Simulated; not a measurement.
# MgF2 (Sellaite): band gap by G0W0 on PBE

Wanted: the gap of MgF2 (Sellaite) with a many-body correction, and the time that it takes.

Calculated with an electronic-structure code; PBE, then G0W0 on it, plane waves, PAW.

**1. The structure**

Symmetry: P4_2/mnm, No. 136, tetragonal system. Conventional cell: a = 4.625 Å, b = 4.625 Å, c = 3.052 Å, α = 90.00°, β = 90.00°, γ = 90.00°. Nearest to Mg lie 6 F at 1.98 to 2.00 Å. Nearest to F lie 3 Mg at 1.98 to 2.00 Å. Farther neighbours and most contacts between anions are not listed.

Coordinates:

```cif
data_structure
_symmetry_space_group_name_H-M 'P4_2/mnm'
_symmetry_Int_Tables_number 136
_cell_length_a 4.6250
_cell_length_b 4.6250
_cell_length_c 3.0520
_cell_angle_alpha 90.000
_cell_angle_beta 90.000
_cell_angle_gamma 90.000
_cell_volume 65.28
loop_
_atom_site_label
_atom_site_type_symbol
_atom_site_symmetry_multiplicity
_atom_site_Wyckoff_symbol
_atom_site_fract_x
_atom_site_fract_y
_atom_site_fract_z
_atom_site_occupancy
Mg1 Mg 2 a 0.00000 0.00000 0.00000 1
F1 F 4 f 0.30300 0.30300 0.00000 1
```

The cell and positions come from the Crystallography Open Database and are kept as given unless a step says otherwise. The default PAW set here is soft_2. Its files were made with PBE.

**2. Bands along the symmetry lines**

Levels along a band path and on the mesh show where this functional puts the band edges.

This step: DFT, PBE, plane waves, PAW.

File input.yaml:

```yaml
crystal:
  lattice:
    - [4.625, 0.0, 0.0]
    - [0.0, 4.625, 0.0]
    - [0.0, 0.0, 3.052]
  atoms:
    - { symbol: Mg, position: [0.0, 0.0, 0.0] }
    - { symbol: Mg, position: [0.5, 0.5, 0.5] }
    - { symbol: F, position: [0.303, 0.303, 0.0] }
    - { symbol: F, position: [0.197, 0.803, 0.5] }
    - { symbol: F, position: [0.697, 0.697, 0.0] }
    - { symbol: F, position: [0.803, 0.197, 0.5] }
kpoints:
  mp_grid: { grid: [6, 6, 8] }
  band_path:
    path:
      - [[0.0, 0.0, 0.0], [0.0, 0.5, 0.0], [0.5, 0.5, 0.0], [0.0, 0.0, 0.0], [0.0, 0.0, 0.5], [0.0, 0.5, 0.5], [0.5, 0.5, 0.5], [0.0, 0.0, 0.5]]
      - [[0.0, 0.5, 0.0], [0.0, 0.5, 0.5]]
      - [[0.5, 0.5, 0.0], [0.5, 0.5, 0.5]]
    npoints: 10
hamiltonian:
  xc: pbe
scf:
  occupations: { method: fermi_dirac, width: 0.02 }
  n_extra_bands: 6
output:
  eigenvalues: true
  forces: true
  stress: true
  write_density: true
  write_potential: true
  elf: true
  volumetric_format: npy
```

Started as:

```sh
$ dft run input.yaml --threads 3 --pin off --max-ram 92160MiB --backend cuda --events-out ev --progress --plain --runs-dir out --devices 1 --max-vram 13GiB
```

Numbers of over 12 decimals in the logs are rounded to 6 here.

Output:

```text
scf.n_extra_bands = 6 over 24 filled bands (N_el = 48.0): the run solves 30 bands
GPUs: using 1 of 1 available (devices: 1).
Engine: dft, x86_64-unknown-linux-gnu
Pseudopotentials: kind: paw
Pseudopotential: Mg, paw, valence charge 10, recommended cutoff 420 eV (normal), Mg.paw
Pseudopotential: F, paw, valence charge 7, recommended cutoff 420 eV (normal), F.paw
Functional definition: PBE
  parameter kappa = 0.804
  parameter beta = 0.066725
  exchange = pbe_x(kappa = kappa, mu = beta*pi^2/3)
  correlation = pbe_c(beta = beta)
device memory: the entry about to start is reckoned to put 2.0 GiB on a device that reports 33.4 GiB free (of which the cap on the GPU budget leaves the run 13.0 GiB)
GPU FFT provider: cuFFT
GPU libraries: cuBLAS 13.8.2, cuFFT 12.4.0, cuSOLVER 12.3.4
Crystal: 6 atoms, lattice volume = 65.284 Å³
Basis set: ecut = 420 eV, 1259 PW (Γ), exchange–correlation on 64×64×48 points (8 copies of the dense FFT grid, shifted against one another)
Bands: 30, of which v1, the nominal top of the filled ones, is band 24 counted from 1 (23 counted from 0)
Symmetry: 16 space group operations
Space group: P42/mnm (ITA 136), of the structure as read, at distance tolerance 4.0e-5 Å
k-points: 50 of 288
Non-local potential: Mg, projectors of the file, l = 0: 3, l = 1: 2, l = 2: 1
Non-local potential: F, projectors of the file, l = 0: 2, l = 1: 2, l = 2: 1
PAW form: soft (Blöchl's): semilocal exchange-correlation on the pseudo side does not see the compensation charge
PAW one-centre angular grid: Mg, 110 points (default); XC on 64 Gauss nodes
PAW one-centre angular grid: F, 110 points (default); XC on 64 Gauss nodes
Initial density: superposition of atomic densities (neutral atoms: chi_scale 0, normalization atom), corrected by the library's trained network
Initial wavefunctions: pseudopotential atomic-orbital guess
GPU buffer pool allocated for 24576 grid points (all kernels)
GPU transforms: local potential and band sums: pruned to the plane-wave sphere, on 32×32×24
Functional: x = pbe(κ = 0.804, μ = 0.219515), c = pbe(β = 0.066725)
SCF iter   1: F=—  HF=-7091.069353 eV  |F-HF|=—  |Δ(HF+E_count)|=         —  Δρ=6.75e-4  dr2=1.88e-4  ethr=1.77e-3  ⟨swp⟩=6.1  Hψ=7221  notcnv=0
preconditioner: auto → Resta (q_TF=auto, 2.592 Å⁻¹)  ε∞=2.7  [insulator: Δε(μ)=7.128 eV  Ē_g=19.740 eV  σ=0.020 eV  W_gap=1.00  n_scr=18 (ndim 8)  ℏωp=26.0 eV  f_vac=0.092  D(μ)=0.00/eV (n_scr^D=0)  ε∞_Penn≈2.7]
SCF iter   2: F=—  HF=-7091.069546 eV  |F-HF|=—  |Δ(HF+E_count)|=   1.93e-4  Δρ=3.91e-4  dr2=7.65e-5  ethr=3.91e-7  ⟨swp⟩=2.4  Hψ=3219  notcnv=0  defer=26
SCF iter   3: F=—  HF=-7091.070010 eV  |F-HF|=—  |Δ(HF+E_count)|=   4.64e-4  Δρ=2.16e-4  dr2=1.90e-5  ethr=1.59e-7  ⟨swp⟩=2.0  Hψ=2179  notcnv=0  defer=26
SCF iter   4: F=—  HF=-7091.070004 eV  |F-HF|=—  |Δ(HF+E_count)|=   5.18e-6  Δρ=4.75e-5  dr2=1.33e-6  ethr=3.95e-8  ⟨swp⟩=2.0  Hψ=2028  notcnv=0  defer=26
iter 5 did not close the SCF: its close was put off for the readings that it lacked (scf_convergence_deferred on its scf_iter line)
SCF iter   5: F=-7091.070006 eV  HF=-7091.070006 eV  |F-HF|=1.13e-7  |Δ(HF+E_count)|=   1.53e-6  Δρ=1.30e-5  dr2=5.15e-8  ethr=2.78e-9  ⟨swp⟩=2.0  Hψ=2194  notcnv=0  defer=26
SCF iter   6: F=-7091.070006 eV  HF=-7091.070006 eV  |F-HF|=1.36e-9  |Δ(HF+E_count)|=   1.31e-7  Δρ=2.57e-6  dr2=2.58e-9  ethr=1.07e-10  ⟨swp⟩=9.1  Hψ=9516  notcnv=0
SCF 1 converged in 6 iterations: F = -7091.070006 eV  dr2 = 2.58e-9
  greatest PAW one-centre occupation: 1.000 electrons in one spin orbital (limit 2), on the Mg atom at site 0 (counted from 0), in its partial waves of l = 0
device memory: the entry about to start is reckoned to put 2.4 GiB on a device that reports 30.6 GiB free (of which the cap on the GPU budget leaves the run 13.0 GiB)
NSCF: frozen V_eff on 93 k-points, pencils in batches of 32, up to order 132
SCF converged after 6 iterations
Free energy (F): -7091.070006 eV
Harris-Foulkes:  -7091.070006 eV  (|F-HF|=1.36e-9)
Internal energy: -7091.070006 eV  (E = F + TS)
E sigma→0 (E₀):  -7091.070006 eV
Fermi energy:    6.008592 eV
--- Per-component energies (eV) ---
  E_band       = -818.080649
  E_kinetic    = 987.649598
  E_local      = -5308.388797  (includes V_loc(G=0)·N_el)
  E_nonlocal   = 483.933399
  E_hartree    = 1914.120636
  E_xc         = -380.943291
  E_vxc        = -488.813193  (∫ρ·V_xc dr)
  E_paw        = -1387.885077  (= ΣΔE_a)
  E_vpaw       = -320.712805  (= ΣTr[D̂ρ^β])
  E_aug_tail   = 0.008348  (compensation charges beyond the density's cutoff)
  E_ewald      = -3399.564823
  E_smearing   = -0.000000  (= −TS)
  E_closure    = 0.000000  (closes the sum)
  Σ components = -7091.070006   (vs F -7091.070006, Δ=0.00e0)
--- Forces (eV/Å), atoms counted from 1 ---
  atom   1  Mg     0.00000000     0.00000000     0.00000000
  atom   2  Mg    -0.00000000    -0.00000000     0.00000000
  atom   3  F     -0.01653582    -0.01653582     0.00000000
  atom   4  F      0.01653582    -0.01653582     0.00000000
  atom   5  F      0.01653582     0.01653582     0.00000000
  atom   6  F     -0.01653582     0.01653582     0.00000000
  max |Σ_I F_I| component: 3.47e-18 eV/Å
--- Stress (GPa, compression-positive) ---
        4.448459       0.000000       0.000000
        0.000000       4.448459       0.000000
        0.000000       0.000000       4.752471
  P = ⅓ Tr σ = 4.5498 GPa (45.498 kbar)
--- Band table (eV; the first three rows and the last of 50) ---
  k-point 0: bands = [... 20 lower, 1.7170, 2.1202, 2.1202, 2.4395, 9.5740, 14.7306, 14.7306, 16.2106, ... 2 higher]
  k-point 1: bands = [... 20 lower, 1.4261, 2.0684, 2.0684, 2.3640, 10.0388, 15.0815, 15.0815, 16.4122, ... 2 higher]
  k-point 2: bands = [... 20 lower, 0.8413, 1.9213, 1.9213, 2.1364, 11.2086, 15.9630, 15.9630, 16.5133, ... 2 higher]
  k-point 49: bands = [... 20 lower, 1.8322, 1.8322, 1.9617, 1.9617, 15.7851, 15.7851, 15.7921, 15.7921, ... 2 higher]
```

Run time: 16 s. Hardware: 1 × NVIDIA H100 80GB HBM3 (shared by 6 runs) with 3 threads of AMD EPYC 7R13 (Zen 3), shared host; peak memory 0.94 GiB.

The column dr2 measures how far the density is from self-consistency, as an energy; F and HF (Harris–Foulkes) agree once it is small.

This step gave:

* pressure: 4.550 GPa
* filled bands: 24
* gap: 7.134 eV
* valence top at: Γ
* conduction bottom at: Γ
* least direct gap: 7.134 eV

Over mesh and path the gap is 7.134 eV, direct, at k = Γ. The pressure in this cell is 5 GPa; the cell is kept.

Electronic bands along the path, in eV, zero at the top of the highest nominally filled band:

| point | band 21 | band 22 | band 23 | band 24 | band 25 | band 26 | band 27 | band 28 |
| --- | --- | --- | --- | --- | --- | --- | --- | --- |
| Γ | -0.72 | -0.32 | -0.32 | 0.00 | 7.13 | 12.29 | 12.29 | 13.77 |
| halfway | -0.82 | -0.80 | -0.36 | -0.15 | 7.88 | 11.30 | 12.68 | 13.92 |
| X | -0.97 | -0.97 | -0.38 | -0.38 | 9.54 | 9.54 | 13.54 | 13.54 |
| halfway | -1.06 | -1.06 | -0.51 | -0.51 | 10.04 | 10.04 | 12.74 | 12.74 |
| M | -0.94 | -0.94 | -0.77 | -0.77 | 11.25 | 11.25 | 11.33 | 11.33 |
| halfway | -1.06 | -0.88 | -0.49 | -0.27 | 8.52 | 11.68 | 11.75 | 13.76 |
| Γ | -0.72 | -0.32 | -0.32 | 0.00 | 7.13 | 12.29 | 12.29 | 13.77 |
| halfway | -1.60 | -0.52 | -0.52 | -0.30 | 8.77 | 13.52 | 13.52 | 14.07 |
| Z | -1.15 | -1.15 | -0.85 | -0.85 | 11.87 | 11.87 | 14.99 | 14.99 |
| halfway | -0.94 | -0.94 | -0.76 | -0.76 | 12.16 | 12.16 | 14.50 | 14.50 |
| R | -0.73 | -0.73 | -0.66 | -0.66 | 12.78 | 12.78 | 13.49 | 13.49 |
| halfway | -0.71 | -0.71 | -0.57 | -0.57 | 12.93 | 12.93 | 13.51 | 13.51 |
| A | -0.61 | -0.61 | -0.48 | -0.48 | 13.35 | 13.35 | 13.35 | 13.35 |
| halfway | -0.87 | -0.76 | -0.70 | -0.69 | 12.35 | 12.44 | 14.26 | 14.54 |
| Z | -1.15 | -1.15 | -0.85 | -0.85 | 11.87 | 11.87 | 14.99 | 14.99 |
| jump to X | -0.97 | -0.97 | -0.38 | -0.38 | 9.54 | 9.54 | 13.54 | 13.54 |
| halfway | -0.92 | -0.92 | -0.47 | -0.47 | 10.70 | 10.70 | 14.60 | 14.60 |
| R | -0.73 | -0.73 | -0.66 | -0.66 | 12.78 | 12.78 | 13.49 | 13.49 |
| jump to M | -0.94 | -0.94 | -0.77 | -0.77 | 11.25 | 11.25 | 11.33 | 11.33 |
| halfway | -0.69 | -0.69 | -0.62 | -0.62 | 12.13 | 12.13 | 12.21 | 12.21 |
| A | -0.61 | -0.61 | -0.48 | -0.48 | 13.35 | 13.35 | 13.35 | 13.35 |

Electrostatic potential energy in the ab plane at fractional z = 0.000, with atoms of Mg and F within 0.2 Å of it. With pseudopotentials it is smooth inside the atoms' cores, unlike the true potential.

Ten even steps from '0' (-52 eV) to '9' (11 eV), each cell a mean:
```
01689999999850
46899999998875
88999999744788
99999999522489
99999999522499
99999999755799
99999999999999
99986799999999
99842379999999
99722269999999
88842489999998
67887899999986
13789999999861
01689999999840
```
Columns run along a (4.6 Å; values clipped at the 3rd and 97th percentile), rows up along b (4.6 Å). Atoms in or near the plane, at fractional coordinates: Mg at (0.00, 0.00), F at (0.30, 0.30), F at (0.70, 0.70).

Valence density in the ab plane at fractional z = 0.000, with atoms of Mg and F within 0.2 Å of it. It is the smooth field of the valence electrons, not physical close to the nuclei.

Values in e/Å³, 14 rows by 14 columns, each cell a mean:
```
16  6  0  0  0  0  0  0  0  0  0  0  2 10
 3  1  0  0  0  0  0  0  0  1  1  0  0  2
 0  0  0  0  0  0  0  0  1  3  4  2  0  0
 0  0  0  0  0  0  0  1  3 10 10  4  1  0
 0  0  0  0  0  0  0  1  3  9 10  3  1  0
 0  0  0  0  0  0  0  0  1  3  3  1  0  0
 0  0  0  0  0  0  0  0  0  1  1  0  0  0
 0  0  0  1  2  1  0  0  0  0  0  0  0  0
 0  0  1  5  8  5  1  0  0  0  0  0  0  0
 0  0  2  7 12  8  2  0  0  0  0  0  0  0
 0  0  1  4  7  5  1  0  0  0  0  0  0  0
 1  0  0  1  2  1  0  0  0  0  0  0  0  0
 9  3  0  0  0  0  0  0  0  0  0  0  1  6
26  9  1  0  0  0  0  0  0  0  0  0  3 16
```
Columns run along a (4.6 Å), rows up along b (4.6 Å). Atoms in or near the plane, at fractional coordinates: Mg at (0.00, 0.00), F at (0.30, 0.30), F at (0.70, 0.70).

(Part 1 of 2 ends here.)

[Paths, hosts, dates, memory and timing lines, banners, echoed tables and standing remarks are left out of the program output.]

[Logs are printed without paths, hosts, clocks, repeated set-up lines and the standing remarks that a program may print on its own settings, such as how far it seeks lower states.]

[Runs of the session that timed out or met a known fault of the program may be left out.]

[Cells called generated may have been cut or substituted from an entry of the Crystallography Open Database or the Materials Project.]

[Hosts, paths, dates, database ids (printed as entryN), source tags and the programs' standing remarks are cut or masked in the printed files.]

[Where an RPA ε∞ is given, it is that of the G0W0 mesh and is not shown converged in it. Names of k-points follow the symmetry that the program found, which can be lower than the space group named. Band edges on a path are those of the sampled points; other points can move an edge, and change direct to indirect where valleys lie close.]

[Hybrid gaps are those of their k-mesh and are not shown converged in it.]
